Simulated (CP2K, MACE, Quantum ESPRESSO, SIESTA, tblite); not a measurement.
# Pressure against volume in I-43d (COD entry) Si3N4, size series (28 atoms), QE, PBE

The cell holds 28 atoms: 12 Si and 16 N. Cell: a = 6.475 Å, b = 6.475 Å, c = 6.475 Å, α = 90.0°, β = 90.0°, γ = 90.0°. It derives from Si3N4 (I-43d (measured, COD)), repeated 1×1×1. I-43d (COD entry) Si3N4 (cell 6.475, 6.475, 6.475, 90, 90, 90), 1 x 1 x 1 conventional cells; every coordinate displaced by a Gaussian of 0.03 Å. Then the atoms were relaxed with MACE MPA-0 medium in the fixed cell.

Calculated with Quantum ESPRESSO 7.5: PBE; plane waves, SSSP efficiency, 60/480 Ry; k-points Γ. The unchanged cell has V0 = 9.6940 Å³ an atom and P0 = 3.454 GPa. It is scaled evenly, with fractional positions held.

| volume (Å³/atom) | pressure (GPa) |
| --- | --- |
| 9.1123 | ? |
| 9.4031 | 12.40 |
| 9.9848 | -4.216 |
| 10.276 | -10.84 |

**Question.** Fit a second-order expansion in ln V to the rows given and extrapolate to the withheld row.

**Working.**

To second order in u = ln(V/V0), P = P0 − B u + ½ B B′ u², with B the bulk modulus at V0 and B′ its pressure derivative. So v = (P − P0)/u is a line in u, with intercept −B and slope ½ B B′.

```
         u   v (GPa)
-0.0304592  -293.586
 0.0295588  -259.503
 0.0582689  -245.311
```

With n = 3: mean u = 0.0191228, mean v = -266.133, Σ(u − ū)² = 0.0040997, Σ(u − ū)(v − v̄) = 2.2455. Slope b = 2.2455 / 0.0040997 = 547.72; intercept a = v̄ − b ū = -276.61.

So B = 277 GPa and B′ = 2b/B = 4.0. At the withheld volume u = -0.06188, v = a + b u = -310.5 GPa, and P = P0 + u v.

Prediction at 9.1123: 22.67 GPa. The run gave 22.71 GPa, so the fit is low by 0.048 GPa (0.21 % of the value).

B′ = 4.0 rests on three points. Among the rows given, the largest miss of the fit is at 10.276, by 0.036 GPa (0.11 % of the range of the table).

Limits: Static cells at zero temperature, with the cell shape held.

Wall times in the study that this comes from, which may hold more runs than are used here (Si3N4, 28 atoms), on shared hosts:

| program | run | level | k-mesh | hardware | runs | wall time |
| --- | --- | --- | --- | --- | --- | --- |
| Quantum ESPRESSO's pw.x | SCF | PBE | 1×1×1 | 1 thread of Arm Neoverse V2 | 5 | 36 to 46 s each |

[Logs are printed without paths, hosts, clocks, repeated set-up lines and the standing remarks that a program may print on its own settings, such as how far it seeks lower states.]

[Hosts, paths, dates, database ids (printed as entryN), source tags and the programs' standing remarks are cut or masked in the printed files.]
